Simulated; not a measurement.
# SrO (Fm-3m): F_O, q = 0

How does the lattice of SrO (Fm-3m) respond to F_O at charge 0, and which states lie at the filling edge? The model is a cell of 54 host atoms with 1 O taken out and 1 F put in.

Program: an electronic-structure code. Level of theory: plane-wave PAW DFT, r2SCAN; relaxation and single points of a defect supercell. Results are calculated unless marked as measured.

### Step 1. Starting point

The cell holds 54 atoms: 27 Sr, 26 O and 1 F. Cell: a = 10.947 Å, b = 10.947 Å, c = 10.947 Å, α = 60.0°, β = 60.0°, γ = 60.0°. It derives from SrO (space group Fm-3m). Nearest the centre at fractional (0.667, 0.667, 0.333): F52 at 0.00 Å, Sr27 at 2.58 Å, Sr33 at 2.58 Å, Sr31 at 2.58 Å, Sr43 at 2.58 Å, Sr45 at 2.58 Å, Sr49 at 2.58 Å, O46 at 3.65 Å.

Known beforehand: the electronic dielectric constant, 3.86, and the static one, 21.43, computed on the host (DFPT, PBEsol, on the r2SCAN cell), and a cell off the functional's own equilibrium shifts the ionic part.

The cell's shortest repeat is 10.9 Å.

Spin is on, and the cell's moment is fixed at 1 μB.

### Step 2. Relaxation, r2SCAN

Random displacements of about 0.05 Å break the site symmetry at the start, so that the relaxation can reach a distorted minimum if there is one. Forces are taken at one point at (¼, ¼, ¼). The electron count is odd, so at least one spin is unpaired; this run locks the moment at 1 μB.

q0_M1.relax/input.yaml

```yaml
crystal:
  lattice:
    - [0.0, 7.74040792, 7.74040792]
    - [7.74040792, 0.0, 7.74040792]
    - [7.74040792, 7.74040792, 0.0]
  atoms:
    - { symbol: Sr, position: [0.16666667, 0.16666667, 0.16666667] }
    - { symbol: O, position: [0.0, 0.0, 0.0] }
    - { symbol: Sr, position: [0.16666667, 0.16666667, 0.5] }
    - { symbol: O, position: [0.0, 0.0, 0.33333333] }
    - { symbol: Sr, position: [0.16666667, 0.16666667, 0.83333333] }
    - { symbol: O, position: [0.0, 0.0, 0.66666667] }
    - { symbol: Sr, position: [0.16666667, 0.5, 0.16666667] }
    - { symbol: O, position: [0.0, 0.33333333, 0.0] }
    - { symbol: Sr, position: [0.16666667, 0.5, 0.5] }
    - { symbol: O, position: [0.0, 0.33333333, 0.33333333] }
    - { symbol: Sr, position: [0.16666667, 0.5, 0.83333333] }
    - { symbol: O, position: [0.0, 0.33333333, 0.66666667] }
    - { symbol: Sr, position: [0.16666667, 0.83333333, 0.16666667] }
    - { symbol: O, position: [0.0, 0.66666667, 0.0] }
    - { symbol: Sr, position: [0.16666667, 0.83333333, 0.5] }
    - { symbol: O, position: [0.0, 0.66666667, 0.33333333] }
    - { symbol: Sr, position: [0.16666667, 0.83333333, 0.83333333] }
    - { symbol: O, position: [0.0, 0.66666667, 0.66666667] }
    - { symbol: Sr, position: [0.5, 0.16666667, 0.16666667] }
    - { symbol: O, position: [0.33333333, 0.0, 0.0] }
    - { symbol: Sr, position: [0.5, 0.16666667, 0.5] }
    - { symbol: O, position: [0.33333333, 0.0, 0.33333333] }
    - { symbol: Sr, position: [0.5, 0.16666667, 0.83333333] }
    - { symbol: O, position: [0.33333333, 0.0, 0.66666667] }
    - { symbol: Sr, position: [0.5, 0.5, 0.16666667] }
    - { symbol: O, position: [0.33333333, 0.33333333, 0.0] }
    - { symbol: Sr, position: [0.5, 0.5, 0.5] }
    - { symbol: O, position: [0.33333333, 0.33333333, 0.33333333] }
    - { symbol: Sr, position: [0.5, 0.5, 0.83333333] }
    - { symbol: O, position: [0.33333333, 0.33333333, 0.66666667] }
    - { symbol: Sr, position: [0.5, 0.83333333, 0.16666667] }
    - { symbol: O, position: [0.33333333, 0.66666667, 0.0] }
    - { symbol: Sr, position: [0.5, 0.83333333, 0.5] }
    - { symbol: O, position: [0.33333333, 0.66666667, 0.33333333] }
    - { symbol: Sr, position: [0.5, 0.83333333, 0.83333333] }
    - { symbol: O, position: [0.33333333, 0.66666667, 0.66666667] }
    - { symbol: Sr, position: [0.83333333, 0.16666667, 0.16666667] }
    - { symbol: O, position: [0.66666667, 0.0, 0.0] }
    - { symbol: Sr, position: [0.83333333, 0.16666667, 0.5] }
    - { symbol: O, position: [0.66666667, 0.0, 0.33333333] }
    - { symbol: Sr, position: [0.83333333, 0.16666667, 0.83333333] }
    - { symbol: O, position: [0.66666667, 0.0, 0.66666667] }
    - { symbol: Sr, position: [0.83333333, 0.5, 0.16666667] }
    - { symbol: O, position: [0.66666667, 0.33333333, 0.0] }
    - { symbol: Sr, position: [0.83333333, 0.5, 0.5] }
    - { symbol: O, position: [0.66666667, 0.33333333, 0.33333333] }
    - { symbol: Sr, position: [0.83333333, 0.5, 0.83333333] }
    - { symbol: O, position: [0.66666667, 0.33333333, 0.66666667] }
    - { symbol: Sr, position: [0.83333333, 0.83333333, 0.16666667] }
    - { symbol: O, position: [0.66666667, 0.66666667, 0.0] }
    - { symbol: Sr, position: [0.83333333, 0.83333333, 0.5] }
    - { symbol: F, position: [0.66666667, 0.66666667, 0.33333333] }
    - { symbol: Sr, position: [0.83333333, 0.83333333, 0.83333333] }
    - { symbol: O, position: [0.66666667, 0.66666667, 0.66666667] }
  host:
    repeats: [3, 3, 3]
    atoms:
      - { symbol: Sr, position: [0.5, 0.5, 0.5] }
      - { symbol: O, position: [0.0, 0.0, 0.0] }
basis:
  ecutwfc: 500
  xc_grid: 2
hamiltonian:
  xc: r2scan
  pseudopotentials: { kind: paw, paw: { folder: soft_1 } }
kpoints:
  mp_grid: { grid: [1, 1, 1], shift: [0.25, 0.25, 0.25] }
magnetization:
  spin_polarized: true
  initial_magnetization: 1
  spin_locking: { lock_magnetization: hard }
scf:
  occupations: { method: fixed }
  max_iter: 60
output:
  forces: true
  charged_corrections:
    epsilon: 3.86
    static_epsilon: 21.43
    defect_position: [0.666667, 0.666667, 0.333333]
relax:
  f_tol: 0.02
  max_steps: 80
  random_displacement: { amplitude: 0.05, seed: 6929 }
checkpoint:
  write: "../q0_M1.relax.run"
  compress: false
  write_wavefunctions: true
  write_every: 100000
```

Started as:

```console
$ dft run input.yaml --threads 4 --pin off --max-ram 15073MiB --backend cpu --events-out ev --progress --plain --runs-dir out
```

Numbers of over 12 decimals in the logs are rounded to 6 here.

The program printed:

```text
[... repeated set-up lines and file paths are left out, and long positions are rounded to six places ...]
Warning: This run holds its total moment fixed (magnetization.spin_locking.lock_magnetization: hard) and mixes its density by anderson or broyden (scf.mixing.algorithm, typed or taken by auto). [...]
Engine: dft, aarch64-unknown-linux-gnu
Pseudopotentials: kind: paw
Pseudopotential: Sr, paw, valence charge 10, recommended cutoff 500 eV (meta_gga), soft_1/Sr.paw
Pseudopotential: O, paw, valence charge 6, recommended cutoff 500 eV (meta_gga), soft_1/O.paw
Pseudopotential: F, paw, valence charge 7, recommended cutoff 500 eV (meta_gga), soft_1/F.paw
Functional definition: r2SCAN
  parameter k0 = 0.174
  parameter k1 = 0.065
  parameter a1 = 4.9479
  exchange = r2scan_x(k0 = k0, k1 = k1, a1 = a1)
  correlation = r2scan_c
Crystal: 54 atoms, lattice volume = 927.516 Å³
Basis set: ecut = 500 eV, 23505 PW (Γ), exchange–correlation on 160×160×160 points (8 copies of the dense FFT grid, shifted against one another)
Bands: 271, of which v1, the nominal top of the filled ones, is band 217 counted from 1 (216 counted from 0)
Symmetry: 1 space group operations
k-points: 1
Non-local potential: Sr, projectors of the file, l = 0: 3, l = 1: 2, l = 2: 2
Non-local potential: O, projectors of the file, l = 0: 2, l = 1: 2, l = 2: 1
Non-local potential: F, projectors of the file, l = 0: 2, l = 1: 2, l = 2: 1
PAW form: soft (Blöchl's): semilocal exchange-correlation on the pseudo side does not see the compensation charge
PAW frozen core: Sr, regenerated for the run's functional (the file was generated under x = pbe(κ = 0.804, μ = 0.219515), c = pbe(β = 0.066725))
PAW frozen core: O, regenerated for the run's functional (the file was generated under x = pbe(κ = 0.804, μ = 0.219515), c = pbe(β = 0.066725))
PAW frozen core: F, regenerated for the run's functional (the file was generated under x = pbe(κ = 0.804, μ = 0.219515), c = pbe(β = 0.066725))
PAW one-centre angular grid: Sr, 302 points (default); XC on 160 Gauss nodes
PAW one-centre angular grid: O, 302 points (default); XC on 160 Gauss nodes
PAW one-centre angular grid: F, 302 points (default); XC on 160 Gauss nodes
Initial density: superposition of atomic densities (chi_scale 0.1, normalization cell, long waves kept (reshape's long-wave potential 0.24 eV rms))
Starting moments: Σ|m| = 1 μB on 54 of 54 sites
Initial wavefunctions: pseudopotential atomic-orbital guess
Functional: x = r2scan, c = r2scan; τ floored in thin density (d = 2e-4 eV/Å³)
SCF iter   1: F=—  HF=-111683.525235 eV  |F-HF|=—  |Δ(HF+E_count)|=         —  Δρ=5.72e-2 (↑5.61e-2 ↓5.72e-2)  dr2=1.29e2  dr2_τ=9.66e-1  dr2_m=2.17e-2  M=1.000 μB ∫|m|=1.019 μB  β_m=1.20  ethr=3.10e-3  ⟨swp⟩=8.0  Hψ=1958  notcnv=0  defer=108
preconditioner: auto → Resta (q_TF=auto, 2.403 Å⁻¹)  ε∞=3.2  [insulator: Δε(μ)=0.095 eV  Ē_g=16.092 eV  n_scr=228 (ndim 8)  ℏωp=23.7 eV  f_vac=0.000  ε∞_Penn≈3.2]
spin=Collinear: Resta preconditioning applied to the charge; magnetization (m = ρ↑ − ρ↓) channel mixes plain (no charge-response kernel on spin).
SCF iter   2: F=—  HF=-111669.286059 eV  |F-HF|=—  |Δ(HF+E_count)|=    1.42e1  Δρ=1.80e-2 (↑1.74e-2 ↓1.80e-2)  dr2=1.26e1  dr2_τ=4.09e-1  dr2_m=2.35e-2  M=1.000 μB ∫|m|=1.070 μB  β_m=1.20  ethr=3.10e-3  ⟨swp⟩=9.0  Hψ=1352  notcnv=0  defer=104  κ⁻¹=1.0e0(r=1)
SCF iter   3: F=—  HF=-111669.025670 eV  |F-HF|=—  |Δ(HF+E_count)|=   2.60e-1  Δρ=1.18e-2 (↑1.18e-2 ↓1.17e-2)  dr2=6.53e0  dr2_τ=4.78e-2  dr2_m=1.48e-3  M=1.000 μB ∫|m|=1.109 μB  β_m=1.20  ethr=2.90e-3  ⟨swp⟩=3.0  Hψ=969  notcnv=0  defer=104  κ⁻¹=1.6e-2(r=2)
SCF iter   4: F=—  HF=-111669.905693 eV  |F-HF|=—  |Δ(HF+E_count)|=   8.80e-1  Δρ=5.18e-3 (↑5.18e-3 ↓5.08e-3)  dr2=1.36e0  dr2_τ=1.06e-2  dr2_m=2.41e-3  M=1.000 μB ∫|m|=1.159 μB  β_m=1.20  ethr=1.51e-3  ⟨swp⟩=5.0  Hψ=996  notcnv=0  defer=107  κ⁻¹=3.8e-3(r=3)
SCF iter   5: F=—  HF=-111670.076426 eV  |F-HF|=—  |Δ(HF+E_count)|=   1.71e-1  Δρ=2.40e-3 (↑2.29e-3 ↓2.40e-3)  dr2=1.84e-1  dr2_τ=2.50e-3  dr2_m=1.23e-3  M=1.000 μB ∫|m|=1.158 μB  β_m=1.20  ethr=3.15e-4  ⟨swp⟩=6.0  Hψ=894  notcnv=0  defer=107  κ⁻¹=9.8e-4(r=4)
SCF iter   6: F=—  HF=-111670.102546 eV  |F-HF|=—  |Δ(HF+E_count)|=   2.61e-2  Δρ=1.43e-3 (↑1.43e-3 ↓1.43e-3)  dr2=6.13e-2  dr2_τ=9.66e-4  dr2_m=2.63e-4  M=1.000 μB ∫|m|=1.156 μB  β_m=1.20  ethr=4.25e-5  ⟨swp⟩=5.0  Hψ=869  notcnv=0  defer=105  κ⁻¹=1.8e-4(r=5)
SCF iter   7: F=—  HF=-111670.118121 eV  |F-HF|=—  |Δ(HF+E_count)|=   1.56e-2  Δρ=4.95e-4 (↑4.95e-4 ↓4.52e-4)  dr2=5.82e-3  dr2_τ=1.22e-4  dr2_m=2.03e-4  M=1.000 μB ∫|m|=1.162 μB  β_m=1.20  ethr=1.42e-5  ⟨swp⟩=6.5  Hψ=845  notcnv=0  defer=105  κ⁻¹=5.1e-5(r=6)
SCF iter   8: F=—  HF=-111670.122411 eV  |F-HF|=—  |Δ(HF+E_count)|=   4.29e-3  Δρ=2.42e-4 (↑2.28e-4 ↓2.42e-4)  dr2=1.55e-3  dr2_τ=2.86e-5  dr2_m=1.11e-5  M=1.000 μB ∫|m|=1.159 μB  β_m=1.20  ethr=1.34e-6  ⟨swp⟩=3.0  Hψ=819  notcnv=0  defer=105  κ⁻¹=5.8e-6(r=7)
SCF iter   9: F=—  HF=-111670.123054 eV  |F-HF|=—  |Δ(HF+E_count)|=   6.42e-4  Δρ=9.40e-5 (↑9.40e-5 ↓9.33e-5)  dr2=2.08e-4  dr2_τ=5.15e-6  dr2_m=2.27e-6  M=1.000 μB ∫|m|=1.154 μB  β_m=1.20  ethr=3.58e-7  ⟨swp⟩=3.0  Hψ=883  notcnv=0  defer=105  κ⁻¹=7.8e-7(r=8)
SCF iter  10: F=—  HF=-111670.123143 eV  |F-HF|=—  |Δ(HF+E_count)|=   8.93e-5  Δρ=5.32e-5 (↑5.10e-5 ↓5.32e-5)  dr2=7.73e-5  dr2_τ=1.35e-6  dr2_m=3.96e-7  M=1.000 μB ∫|m|=1.155 μB  β_m=1.20  ethr=4.82e-8  ⟨swp⟩=3.0  Hψ=749  notcnv=0  defer=105  κ⁻¹=5.8e-6(r=8)
SCF iter  11: F=—  HF=-111670.123173 eV  |F-HF|=—  |Δ(HF+E_count)|=   3.04e-5  Δρ=2.34e-5 (↑2.13e-5 ↓2.34e-5)  dr2=1.38e-5  dr2_τ=2.55e-7  dr2_m=3.39e-7  M=1.000 μB ∫|m|=1.155 μB  β_m=1.20  ethr=1.79e-8  ⟨swp⟩=3.0  Hψ=805  notcnv=0  defer=105  κ⁻¹=2.4e-6(r=8)
SCF iter  12: F=—  HF=-111670.123180 eV  |F-HF|=—  |Δ(HF+E_count)|=   7.18e-6  Δρ=1.14e-5 (↑1.14e-5 ↓1.04e-5)  dr2=3.98e-6  dr2_τ=5.75e-8  dr2_m=1.25e-7  M=1.000 μB ∫|m|=1.154 μB  β_m=1.20  ethr=2.31e-9  ⟨swp⟩=7.5  Hψ=2013  notcnv=0  κ⁻¹=3.6e-6(r=8)
SCF iter  13: F=-111670.123181 eV  HF=-111670.123181 eV  |F-HF|=4.15e-8  |Δ(HF+E_count)|=   4.67e-7  Δρ=8.91e-6 (↑8.91e-6 ↓7.93e-6)  dr2=2.35e-6  dr2_τ=3.41e-8  dr2_m=2.98e-8  M=1.000 μB ∫|m|=1.154 μB  ethr=9.20e-10  ⟨swp⟩=5.5  Hψ=1355  notcnv=0
SCF 1 converged in 13 iterations: F = -111670.123181 eV  dr2 = 2.35e-6
  greatest PAW one-centre occupation: 0.989 electrons in one spin orbital (limit 2), on the Sr atom at site 24 (counted from 0), in its partial waves of l = 0
[...]
SCF iter   2: F=—  HF=-111670.752524 eV  |F-HF|=—  |Δ(HF+E_count)|=   1.38e-3  Δρ=1.67e-4 (↑1.67e-4 ↓1.10e-4)  dr2=1.18e-3  dr2_τ=5.12e-6  dr2_m=1.29e-5  M=1.000 μB ∫|m|=1.160 μB  β_m=1.20  ethr=3.51e-7  ⟨swp⟩=2.0  Hψ=958  notcnv=0  defer=105  κ⁻¹=1.0e0(r=1)
SCF iter   3: F=—  HF=-111670.752535 eV  |F-HF|=—  |Δ(HF+E_count)|=   1.02e-5  Δρ=1.29e-4 (↑1.29e-4 ↓1.03e-4)  dr2=8.89e-4  dr2_τ=2.17e-6  dr2_m=2.26e-6  M=1.000 μB ∫|m|=1.160 μB  β_m=1.20  ethr=2.72e-7  ⟨swp⟩=1.5  Hψ=450  notcnv=0  defer=102  κ⁻¹=2.4e-2(r=2)
SCF iter   4: F=—  HF=-111670.752406 eV  |F-HF|=—  |Δ(HF+E_count)|=   1.28e-4  Δρ=7.08e-5 (↑4.18e-5 ↓7.08e-5)  dr2=1.51e-4  dr2_τ=1.27e-6  dr2_m=3.23e-6  M=1.000 μB ∫|m|=1.160 μB  β_m=1.20  ethr=2.05e-7  ⟨swp⟩=2.5  Hψ=817  notcnv=0  defer=103  κ⁻¹=7.0e-3(r=3)
SCF iter   5: F=—  HF=-111670.752438 eV  |F-HF|=—  |Δ(HF+E_count)|=   3.15e-5  Δρ=2.32e-5 (↑2.32e-5 ↓1.99e-5)  dr2=2.10e-5  dr2_τ=1.60e-7  dr2_m=2.75e-7  M=1.000 μB ∫|m|=1.160 μB  β_m=1.20  ethr=3.48e-8  ⟨swp⟩=2.0  Hψ=828  notcnv=0  defer=99  κ⁻¹=1.1e-3(r=4)
SCF iter   6: F=—  HF=-111670.754212 eV  |F-HF|=—  |Δ(HF+E_count)|=   1.77e-3  Δρ=1.06e-5 (↑8.61e-6 ↓1.06e-5)  dr2=3.03e-6  dr2_τ=2.75e-8  dr2_m=1.10e-7  M=1.000 μB ∫|m|=1.160 μB  β_m=1.20  ethr=4.86e-9  ⟨swp⟩=3.0  Hψ=941  notcnv=0  defer=93  κ⁻¹=6.1e-4(r=5)
SCF iter   7: F=—  HF=-111670.754212 eV  |F-HF|=—  |Δ(HF+E_count)|=   1.35e-7  Δρ=5.61e-6 (↑5.61e-6 ↓5.34e-6)  dr2=9.03e-7  dr2_τ=7.18e-9  dr2_m=5.33e-8  M=1.000 μB ∫|m|=1.160 μB  β_m=1.20  ethr=7.00e-10  ⟨swp⟩=2.0  Hψ=684  notcnv=0  defer=93  κ⁻¹=2.1e-4(r=6)
SCF iter   8: F=—  HF=-111670.754213 eV  |F-HF|=—  |Δ(HF+E_count)|=   5.80e-7  Δρ=2.41e-6 (↑2.34e-6 ↓2.41e-6)  dr2=1.62e-7  dr2_τ=2.96e-9  dr2_m=7.81e-9  M=1.000 μB ∫|m|=1.160 μB  β_m=1.20  ethr=2.08e-10  ⟨swp⟩=2.5  Hψ=883  notcnv=0  defer=93  κ⁻¹=6.4e-5(r=7)
SCF iter   9: F=—  HF=-111670.754213 eV  |F-HF|=—  |Δ(HF+E_count)|=   2.66e-8  Δρ=1.74e-6 (↑1.74e-6 ↓1.50e-6)  dr2=5.40e-8  dr2_τ=1.18e-9  dr2_m=1.77e-9  M=1.000 μB ∫|m|=1.160 μB  β_m=1.20  ethr=2.31e-11  ⟨swp⟩=4.5  Hψ=1740  notcnv=0  κ⁻¹=7.5e-6(r=8)
SCF iter  10: F=-111670.754213 eV  HF=-111670.754213 eV  |F-HF|=6.13e-9  |Δ(HF+E_count)|=   1.75e-8  Δρ=1.04e-6 (↑1.04e-6 ↓9.89e-7)  dr2=2.39e-8  dr2_τ=4.31e-10  dr2_m=3.41e-10  M=1.000 μB ∫|m|=1.160 μB  ethr=1.25e-11  ⟨swp⟩=3.5  Hψ=1379  notcnv=0
SCF 9 converged in 10 iterations: F = -111670.754213 eV  dr2 = 2.39e-8
relax step   9: F+E_penalty+E_count = -111670.75421262 eV  Δ(F+E_penalty+E_count) = -1.673e-4 eV  max|allowed force component| = 1.318e-2 eV/Å  Δτ_max = 0.0036 Å  (10 SCF iters, accepted)
NSCF: frozen V_eff on 1 k-points
the band table was solved once a step of the walk had ended and its energy, with any forces and stress, was formed, with the checks that follow a solve (2832 applications of the Hamiltonian). They found nothing against the state; [...]
iter 1 solved again at ethr=5.52e-12 eV; its pass at ethr=3.10e-3 eV (dr2=2.39e-8 eV) is discarded
SCF iter   1: F=—  HF=-111670.754213 eV  |F-HF|=—  |Δ(HF+E_count)|=         —  Δρ=1.04e-6 (↑1.04e-6 ↓9.86e-7)  dr2=2.37e-8  dr2_τ=4.29e-10  dr2_m=3.42e-10  M=1.000 μB ∫|m|=1.160 μB  β_m=1.20  ethr=5.52e-12  ⟨swp⟩=2.5  Hψ=1787  notcnv=0
SCF iter   2: F=-111670.754213 eV  HF=-111670.754213 eV  |F-HF|=4.35e-9  |Δ(HF+E_count)|=   4.55e-9  Δρ=8.22e-7 (↑8.22e-7 ↓7.35e-7)  dr2=1.80e-8  dr2_τ=2.35e-10  dr2_m=1.23e-10  M=1.000 μB ∫|m|=1.160 μB  ethr=5.48e-12  ⟨swp⟩=2.5  Hψ=984  notcnv=0
SCF 10 converged in 2 iterations: F = -111670.754213 eV  dr2 = 1.80e-8
NSCF: frozen V_eff on 1 k-points
the band table was solved once a step of the walk had ended and its energy, with any forces and stress, was formed, with the checks that follow a solve (1938 applications of the Hamiltonian). They found nothing against the state; [...]
SCF converged after 2 iterations
Stability not checked: this state was not tested for a lower state beside it, because the mixer in use, unlike msr1, does not test its closes by its own steps (another_mixer; see scf.mixing.algorithm and scf.lower_state_search)
Magnetization: 1.0000 μB (217.0000 up, 216.0000 down)
Absolute magnetization: 1.1526 μB (∫|ρ↑−ρ↓|, with the PAW one-centre terms)
Spin contamination: 0.0004 ħ² per cell (⟨S²⟩ above its minimum at these occupations)
Per-site moments (μB) at R_I (Å): [(0.010122, 1.061755), (-0.00138323, 1.024389), (0.010035, 1.062666), [... 51 left out ...]
Free energy (F): -111670.754213 eV
Harris-Foulkes:  -111670.754213 eV  (|F-HF|=4.35e-9)
Internal energy: -111670.754213 eV  (E = F + TS)
E sigma→0 (E₀):  -111670.754213 eV
Fermi energy:    11.731815 (↑ 11.731815, ↓ 7.468349) eV
--- Per-component energies (eV) ---
  E_band       = -1942.197975
  E_kinetic    = 10984.598345
  E_local      = -24195.764840  (includes V_loc(G=0)·N_el)
  E_nonlocal   = 7706.148259
  E_hartree    = 6499.914157
  E_xc         = -6433.670063
  E_vxc        = -7456.734984  (∫ρ·V_xc dr)
  E_paw        = -77702.732061  (= ΣΔE_a)
  E_vpaw       = -2408.711974  (= ΣTr[D̂ρ^β])
  E_aug_tail   = 0.007581  (compensation charges beyond the density's cutoff)
  E_vtau       = 428.431381  (kinetic-family band-sum trace: ∫τ·v_τ [+ j·A + Jᵃ·Aᵃ] dr)
  E_ewald      = -28524.450752
  E_core_change = -4.804838  (= ΣΔE_core)
  E_smearing   = -0.000000  (= −TS)
  E_closure    = -0.000000  (closes the sum)
  Σ components = -111670.754213   (vs F -111670.754213, Δ=0.00e0)
--- Forces (eV/Å), atoms counted from 1 ---
  atom   1  Sr     0.00189119     0.00197820     0.00167180
  atom   2  O      0.00380731    -0.00039254     0.00030980
  [... 24 atoms left out ...]
  atom  27  Sr     0.00180539    -0.00153765    -0.00543695
  [... 3 atoms left out ...]
  atom  31  Sr     0.00615176    -0.00442647     0.00711066
  [... 1 atom left out ...]
  atom  33  Sr    -0.00826974    -0.00268931     0.00038956
  [... 2 atoms left out ...]
  atom  36  O     -0.00348439    -0.00038970     0.01132222
  [... 6 atoms left out ...]
  atom  43  Sr     0.00918739     0.00915050    -0.00587788
  [... 1 atom left out ...]
  atom  45  Sr    -0.00878123     0.01126520    -0.00026317
  [... 2 atoms left out ...]
  atom  48  O      0.00451033     0.00582278    -0.00479641
  atom  49  Sr     0.00731019    -0.00733720     0.00687386
  [... 2 atoms left out ...]
  atom  52  F      0.00257444    -0.00372789     0.00062966
  [... 1 atom left out ...]
  atom  54  O      0.00728034     0.00122057    -0.00251731
  max |Σ_I F_I| component: 5.22e-3 eV/Å
--- Band table (eV) ---
  k-point 0 ↑: bands = ["-25.9487", "-25.9190", "-25.9042", "-25.8970", [... 263 left out ...] "15.5143", "15.5230", "15.5292", "15.8463"]
  k-point 0 ↓: bands = ["-25.9373", "-25.9075", "-25.8930", "-25.8858", [... 263 left out ...] "15.5415", "15.5562", "15.5576", "15.8875"]
--- Relaxed structure (9 steps of the walk, 8 accepted, 0 SCFs on fresh bases) ---
  F+E_penalty+E_count = -111670.75421262 eV   max|allowed force component| = 1.318e-2 eV/Å
  atoms:
    - { symbol: Sr, position: [0.166911, 0.165849, 0.167253] }
    - { symbol: O, position: [-0.000729, -0.000216, -4.62261185861735e-5] }
    [... 24 atoms left out ...]
    - { symbol: Sr, position: [0.494343, 0.493547, 0.505904] }
    [... 3 atoms left out ...]
    - { symbol: Sr, position: [0.493669, 0.838894, 0.161202] }
    [... 1 atom left out ...]
    - { symbol: Sr, position: [0.493423, 0.839722, 0.505731] }
    [... 2 atoms left out ...]
    - { symbol: O, position: [0.335918, 0.666193, 0.664062] }
    [... 6 atoms left out ...]
    - { symbol: Sr, position: [0.839832, 0.494134, 0.159628] }
    [... 1 atom left out ...]
    - { symbol: Sr, position: [0.838659, 0.494016, 0.505925] }
    [... 2 atoms left out ...]
    - { symbol: O, position: [0.666719, 0.336140, 0.663294] }
    - { symbol: Sr, position: [0.839866, 0.838361, 0.160368] }
    [... 2 atoms left out ...]
    - { symbol: F, position: [0.666682, 0.666258, 0.333293] }
    [... 1 atom left out ...]
    - { symbol: O, position: [0.666545, 0.667039, 0.663089] }
```

Elapsed: 6.8 min, on 4 threads of Arm Neoverse V2, shared host; peak memory 3.8 GiB.

(Part 1 of 2 ends here.)

[Logs are printed without paths, hosts, clocks, repeated set-up lines and the standing remarks that a program may print on its own settings, such as how far it seeks lower states.]

[Hosts, paths, dates, database ids (printed as entryN), source tags and the programs' standing remarks are cut or masked in the printed files.]

[A defect's name tells the site on which it was built; relaxed atoms can leave that site.]

[For some hosts the program warned that the k-mesh of the response run may be too coarse for force constants and the static dielectric constant; such warnings are not shown here.]
